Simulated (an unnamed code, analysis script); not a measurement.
# TlCrO2: anisotropy, cost against accuracy, part 2 of 3

Wanted: the easy axis, the anisotropy energy and the orbital moments of TlCrO2, with the cost of each level.

unnamed code; PBE with U = 3.5 eV on Cr d (ortho-atomic projectors), PAW set soft_1.

So far. Step 2 (The collinear state): The run ends ferromagnetic on the main sites, with smaller opposed moments on others, with a net moment of 3 μB a cell. With one Cr atom carrying the moment, parallel order of its images is forced by the cell, not found.

## (3) Moments along [001], mesh 4×4×2

Level of this step: unnamed-code DFT on spinors with self-consistent spin-orbit coupling, moments typed along an axis; PBE+U, PAW set soft_1; PAW set soft_1 (unnamed code).

Spin–orbit coupling ties the moments to the lattice. One self-consistent run is made for each direction, alike in all else, and the energies are subtracted.

The input, input.yaml:

```yaml
crystal:
  lattice:
    - [3.610625, 0.0, 0.0]
    - [-1.805312, 3.126893, 0.0]
    - [0.0, 0.0, 6.983358]
  atoms:
    - { symbol: Cr, position: [0.0, 0.0, 0.5], spin: 3.34, spin_axis: [0.0, 0.0, 1.0] }
    - { symbol: Tl, position: [0.0, 0.0, 0.0] }
    - { symbol: O, position: [0.66666667, 0.33333333, 0.68330262] }
    - { symbol: O, position: [0.33333333, 0.66666667, 0.31669738] }
kpoints:
  mp_grid: { grid: [4, 4, 2] }
hamiltonian:
  xc: pbe
  hubbard:
    projectors: ortho-atomic
    sites: [{ species: Cr, l: d, u_eff: 3.5 }]
  pseudopotentials: { kind: paw_fr, paw: { folder: soft_1 } }
scf:
  occupations: { method: fermi_dirac, width: 0.05 }
  max_iter: 120
  convergence: { dr2_threshold: 1.0e-08 }
basis:
  ecutwfc: 420.0
magnetization:
  noncollinear: true
  spin_orbit: true
output:
  hubbard: { sites: [{ species: Cr, l: d }] }
  write_density: true
  write_potential: true
  elf: true
  volumetric_format: npy
```

Command:

```bash
$ dft run input.yaml --threads 1 --pin off --max-ram 2048MiB --backend cpu --events-out ev --progress --plain --runs-dir out
```

Numbers of over 12 decimals in the logs are rounded to 6 here.

Output:

```text
[...]
Crystal: 4 atoms, lattice volume = 78.842 Å³
Basis set: ecut = 420 eV, 1535 PW (Γ)
Bands: 48, of which v1, the nominal top of the filled ones, is band 39 counted from 1 (38 counted from 0)
Symmetry: 6 space group operations + 6 with time reversal
[...]
k-points: 8 of 32
Projection manifold: j_resolved (fully-relativistic pseudo-atomic orbitals)
[...]
Starting moments: Σ|m| = 3.34 μB on 1 of 4 sites
[...]
SCF iter   1: F=—  HF=-15991.141909 eV  |F-HF|=—  |Δ(HF+E_count)|=         —  Δρ=9.82e-2  dr2=1.24e1  dr2_m=4.53e-1  ethr=3.10e-3  |M|=3.01e0 ∫|m|=4.43e0 μB  |m|>n=0.0e0 m-floor=0.0e0 τ_xc=1.3e-15 mc-row=0.0e0  β_m=1.00  ⟨swp⟩=6.2  Hψ=1639  notcnv=0
[...]
spin=Noncollinear: Kerker preconditioning applied to the charge; magnetization (m_x, m_y, m_z) channels mix plain (no charge-response kernel on spin).
SCF iter   2: F=—  HF=-15990.552274 eV  |F-HF|=—  |Δ(HF+E_count)|=   5.90e-1  Δρ=4.06e-2  dr2=3.77e0  dr2_m=3.14e-2  ethr=3.10e-3  |M|=2.99e0 ∫|m|=4.38e0 μB  |m|>n=0.0e0 m-floor=0.0e0 τ_xc=1.5e-3 mc-row=0.0e0  β_m=0.30  ⟨swp⟩=2.8  Hψ=769  notcnv=0  defer=14
[...]
spin=Noncollinear: Resta preconditioning applied to the charge; magnetization (m_x, m_y, m_z) channels mix plain (no charge-response kernel on spin).
SCF iter   3: F=—  HF=-15990.401499 eV  |F-HF|=—  |Δ(HF+E_count)|=   1.51e-1  Δρ=2.30e-2  dr2=8.50e-1  dr2_m=6.28e-2  ethr=3.10e-3  |M|=3.00e0 ∫|m|=4.72e0 μB  |m|>n=0.0e0 m-floor=0.0e0 τ_xc=2.7e-3 mc-row=0.0e0  β_m=1.00  ⟨swp⟩=2.8  Hψ=570  notcnv=0  defer=15
[...]
SCF iter   9: F=—  HF=-15990.440207 eV  |F-HF|=—  |Δ(HF+E_count)|=   5.82e-3  Δρ=5.93e-4  dr2=2.99e-4  dr2_m=6.10e-5  ethr=5.08e-7  |M|=3.00e0 ∫|m|=4.75e0 μB  |m|>n=0.0e0 m-floor=0.0e0 τ_xc=6.1e-3 mc-row=0.0e0  β_m=0.30  ⟨swp⟩=2.0  Hψ=628  notcnv=0  defer=17
[...]
spin-set hold released at iteration 9 (site moments contracting): the magnetisation degrees of freedom join the quasi-Newton model from the next iteration; the mixer history was flushed
SCF iter  10: F=—  HF=-15990.443212 eV  |F-HF|=—  |Δ(HF+E_count)|=   3.01e-3  Δρ=7.11e-4  dr2=3.90e-4  dr2_m=9.29e-5  ethr=5.08e-7  |M|=3.00e0 ∫|m|=4.75e0 μB  |m|>n=0.0e0 m-floor=0.0e0 τ_xc=6.4e-3 mc-row=0.0e0  β_m=0.65  ⟨swp⟩=2.1  Hψ=663  notcnv=0  defer=16
[...]
SCF iter  18: F=-15990.446631 eV  HF=-15990.446631 eV  |F-HF|=7.62e-9  |Δ(HF+E_count)|=  6.37e-10  Δρ=3.34e-6  dr2=9.90e-9  dr2_m=1.81e-9  ethr=2.56e-11  |M|=3.00e0 ∫|m|=4.73e0 μB  |m|>n=0.0e0 m-floor=0.0e0 τ_xc=1.0e-2 mc-row=0.0e0  ⟨swp⟩=6.6  Hψ=1171  notcnv=0
SCF 1 converged in 18 iterations: F = -15990.446631 eV  dr2 = 9.90e-9
[...]
SCF converged after 18 iterations
Magnetization: |M| = 2.9973 μB,  M = (+0.0000, -0.0000, +2.9973) μB
Absolute magnetization: 4.7252 μB (∫|m|, with the PAW one-centre terms)
  site 0: m = (+0.0000, -0.0000, +3.3519) μB, |m| = 3.3519 μB  (R = 1.01 Å)
  site 1: m = (-0.0000, +0.0000, -0.0107) μB, |m| = 0.0107 μB  (R = 1.25 Å)
  site 2: m = (-0.0000, +0.0000, -0.4080) μB, |m| = 0.4080 μB  (R = 1.01 Å)
  site 3: m = (-0.0000, +0.0000, -0.4080) μB, |m| = 0.4080 μB  (R = 1.01 Å)
Free energy (F): -15990.446631 eV
[...]
Internal energy: -15990.443098 eV  (E = F + TS)
E sigma→0 (E₀):  -15990.444864 eV
Entropy (-TS):   -0.003534 eV (-0.883 meV/atom)
Fermi energy:    5.845012 eV
[...]
--- Hubbard shell moments (per corrected site; Tr N, ν in electrons; μ in μ_B) ---
  shell 0: Tr N=4.2920  μ_S=(-0.0000, +0.0000, +3.7144)  μ_L=(+0.0000, +0.0000, -0.0437)  μ=(-0.0000, +0.0000, +3.6707)  ν=0.0277 along (-0.000, +0.000, +1.000)
--- Band table (eV; the first three rows and the last of 8) ---
  k-point 0: bands = [... 35 lower, 4.6519, 4.6702, 5.2488, 5.2786, 7.0559, 7.0717, 8.9235, 8.9647, ... 5 higher]
  k-point 1: bands = [... 35 lower, 5.2646, 5.3047, 5.3144, 5.9037, 7.0405, 7.0501, 7.2859, 7.5736, ... 5 higher]
  k-point 2: bands = [... 35 lower, 4.7892, 5.1015, 5.1141, 5.3994, 6.3767, 7.0033, 9.0843, 9.4877, ... 5 higher]
  k-point 7: bands = [... 35 lower, 4.4679, 4.6638, 4.7360, 4.9865, 6.7104, 6.8183, 7.9787, 8.0994, ... 5 higher]
Occupation matrices written to <dir>
--- Occupation matrices: 1 shell (run DFT+U table (ortho-atomic); ε = 4.02e-3) ---
  Cr0 d_3D: site group D3d (-3m)
  Cr0 d_3D spinor Tr n = 4.2920  λ = 0.028 0.028 0.028 0.102 0.102 0.517 0.523 0.988 0.988 0.988  [3× z2 0.33 (T2g 1.00) E1/2g(0.67) | 2× xz 0.29 (Eg 0.99) E1/2g(0.50) | xz 0.30 (Eg 1.00) E1/2g(1.00) | xz 0.32 (Eg 1.00) E3/2g(1.00) | 3× z2 0.33 (T2g 1.00) E1/2g(0.67)]
  Tr n, λ and their labels are of the run-group-symmetrised matrices; stabiliser: 12 of 24 elements of G0×{1,Θ} (closed), max defect 2.1e-15 at τ = 8.5e-4
```

The job ended after 26 s (1 thread of Arm Neoverse V1, shared host; peak memory 0.55 GiB).

It ends ferromagnetic, with 3.35 μB on the largest site. The orbital moment of Cr no. 1 has a size of 0.044 μB.

Orbital moment of the d or f shell by atom:

| atom | x (μB) | y (μB) | z (μB) | size |
| --- | --- | --- | --- | --- |
| Cr1 | 0.0000 | 0.0000 | -0.0437 | 0.0437 |

## (4) Moments along [100], mesh 4×4×2

Edit input.yaml of step 3 so:

```diff
@@ -6,3 +6,3 @@
   atoms:
-    - { symbol: Cr, position: [0.0, 0.0, 0.5], spin: 3.34, spin_axis: [0.0, 0.0, 1.0] }
+    - { symbol: Cr, position: [0.0, 0.0, 0.5], spin: 3.34, spin_axis: [1.0, 0.0, 0.0] }
     - { symbol: Tl, position: [0.0, 0.0, 0.0] }
@@ -29,5 +29 @@
   hubbard: { sites: [{ species: Cr, l: d }] }
-  write_density: true
-  write_potential: true
-  elf: true
-  volumetric_format: npy
```

Output:

```text
[...]
Crystal: 4 atoms, lattice volume = 78.842 Å³
Basis set: ecut = 420 eV, 1535 PW (Γ)
Bands: 48, of which v1, the nominal top of the filled ones, is band 39 counted from 1 (38 counted from 0)
Symmetry: 4 space group operations
[...]
k-points: 14 of 32
Projection manifold: j_resolved (fully-relativistic pseudo-atomic orbitals)
[...]
k-point 2: bands = [... 35 lower, 4.7890, 5.1065, 5.1100, 5.3992, 6.3778, 7.0026, 9.0709, 9.5444, ... 5 higher]
  k-point 13: bands = [... 35 lower, 4.4721, 4.6616, 4.7362, 4.9865, 6.7117, 6.8169, 7.9804, 8.0977, ... 5 higher]
Occupation matrices written to <dir>
--- Occupation matrices: 1 shell (run DFT+U table (ortho-atomic); ε = 4.03e-3) ---
  Cr0 d_3D: site group D3d (-3m)
[...]
[key lines of the parts left out:]
SCF converged after 18 iterations
Magnetization: |M| = 2.9975 μB,  M = (+2.9975, -0.0000, +0.0000) μB
Free energy (F): -15990.446553 eV
Fermi energy:    5.847992 eV
```

Run time: 39 s. Hardware: 1 thread; peak memory 0.58 GiB.

It ends ferromagnetic, with 3.35 μB on the largest site. The orbital moment of Cr no. 1 has a size of 0.041 μB.

Between step 3 and this run (direction [100]) the value for the largest orbital moment of the d or f shell moves from 0.0437 μB to 0.0412 μB (-6 %).

## (5) Moments along [120], mesh 4×4×2

Edit input.yaml of step 4 so:

```diff
@@ -6,3 +6,3 @@
   atoms:
-    - { symbol: Cr, position: [0.0, 0.0, 0.5], spin: 3.34, spin_axis: [1.0, 0.0, 0.0] }
+    - { symbol: Cr, position: [0.0, 0.0, 0.5], spin: 3.34, spin_axis: [0.0, 1.0, 0.0] }
     - { symbol: Tl, position: [0.0, 0.0, 0.0] }
```

Output:

```text
[...]
Crystal: 4 atoms, lattice volume = 78.842 Å³
Basis set: ecut = 420 eV, 1535 PW (Γ)
Bands: 48, of which v1, the nominal top of the filled ones, is band 39 counted from 1 (38 counted from 0)
Symmetry: 2 space group operations + 2 with time reversal
[...]
k-points: 14 of 32 (time reversal used)
Projection manifold: j_resolved (fully-relativistic pseudo-atomic orbitals)
[...]
k-point 2: bands = [... 35 lower, 4.7889, 5.0950, 5.1210, 5.3986, 6.3760, 7.0040, 9.0840, 9.4906, ... 5 higher]
  k-point 13: bands = [... 35 lower, 4.4709, 4.6618, 4.7363, 4.9870, 6.7098, 6.8188, 7.9624, 8.1173, ... 5 higher]
Occupation matrices written to <dir>
--- Occupation matrices: 1 shell (run DFT+U table (ortho-atomic); ε = 8.06e-4) ---
  Cr0 d_3D: site group D3d (-3m)
[...]
[key lines of the parts left out:]
SCF converged after 21 iterations
Magnetization: |M| = 2.9975 μB,  M = (+0.0000, +2.9975, +0.0000) μB
Free energy (F): -15990.446553 eV
Fermi energy:    5.848002 eV
```

Run time: 48 s. Hardware: 1 thread; peak memory 0.59 GiB.

It ends ferromagnetic, with 3.35 μB on the largest site. The orbital moment of Cr no. 1 has a size of 0.041 μB.

For the largest orbital moment of the d or f shell, step 3 gave 0.0437 μB; this run, with direction [120], gives 0.0412 μB (-6 %).

## (6) Moments along [001], mesh 6×6×3

The anisotropy is a small difference of large sums over k, so the mesh is changed to 6×6×3.

Edit input.yaml of step 5 so:

```diff
@@ -6,3 +6,3 @@
   atoms:
-    - { symbol: Cr, position: [0.0, 0.0, 0.5], spin: 3.34, spin_axis: [0.0, 1.0, 0.0] }
+    - { symbol: Cr, position: [0.0, 0.0, 0.5], spin: 3.34, spin_axis: [0.0, 0.0, 1.0] }
     - { symbol: Tl, position: [0.0, 0.0, 0.0] }
@@ -11,3 +11,3 @@
 kpoints:
-  mp_grid: { grid: [4, 4, 2] }
+  mp_grid: { grid: [6, 6, 3] }
 hamiltonian:
```

Output:

```text
[...]
Crystal: 4 atoms, lattice volume = 78.842 Å³
Basis set: ecut = 420 eV, 1535 PW (Γ)
Bands: 48, of which v1, the nominal top of the filled ones, is band 39 counted from 1 (38 counted from 0)
Symmetry: 6 space group operations + 6 with time reversal
[...]
k-points: 17 of 108 (time reversal used)
Projection manifold: j_resolved (fully-relativistic pseudo-atomic orbitals)
[...]
k-point 2: bands = [... 35 lower, 4.7489, 5.0021, 5.2226, 5.4970, 6.5023, 7.0204, 9.0015, 9.4907, ... 5 higher]
  k-point 16: bands = [... 35 lower, 4.5124, 4.5424, 4.8333, 5.2303, 6.5479, 6.6113, 7.8066, 8.0075, ... 5 higher]
Occupation matrices written to <dir>
--- Occupation matrices: 1 shell (run DFT+U table (ortho-atomic); ε = 7.65e-4) ---
  Cr0 d_3D: site group D3d (-3m)
[...]
[key lines of the parts left out:]
SCF converged after 19 iterations
Magnetization: |M| = 2.9977 μB,  M = (+0.0000, -0.0000, +2.9977) μB
Free energy (F): -15990.449104 eV
Fermi energy:    5.868789 eV
```

Run time: 53 s. Hardware: 1 thread; peak memory 0.61 GiB.

It ends ferromagnetic, with 3.34 μB on the largest site. The orbital moment of Cr no. 1 has a size of 0.044 μB.

(Part 2 of 3 ends here.)

[Logs and program files are shortened in this print: banners, set-up blocks, solver, clock and traceback lines can be left out without a mark of their own.]

[Logs are printed without paths, hosts, clocks, repeated set-up lines and the standing remarks that a program may print on its own settings, such as how far it seeks lower states.]

[Hosts, paths, dates, database ids (printed as entryN), source tags and the programs' standing remarks are cut or masked in the printed files.]
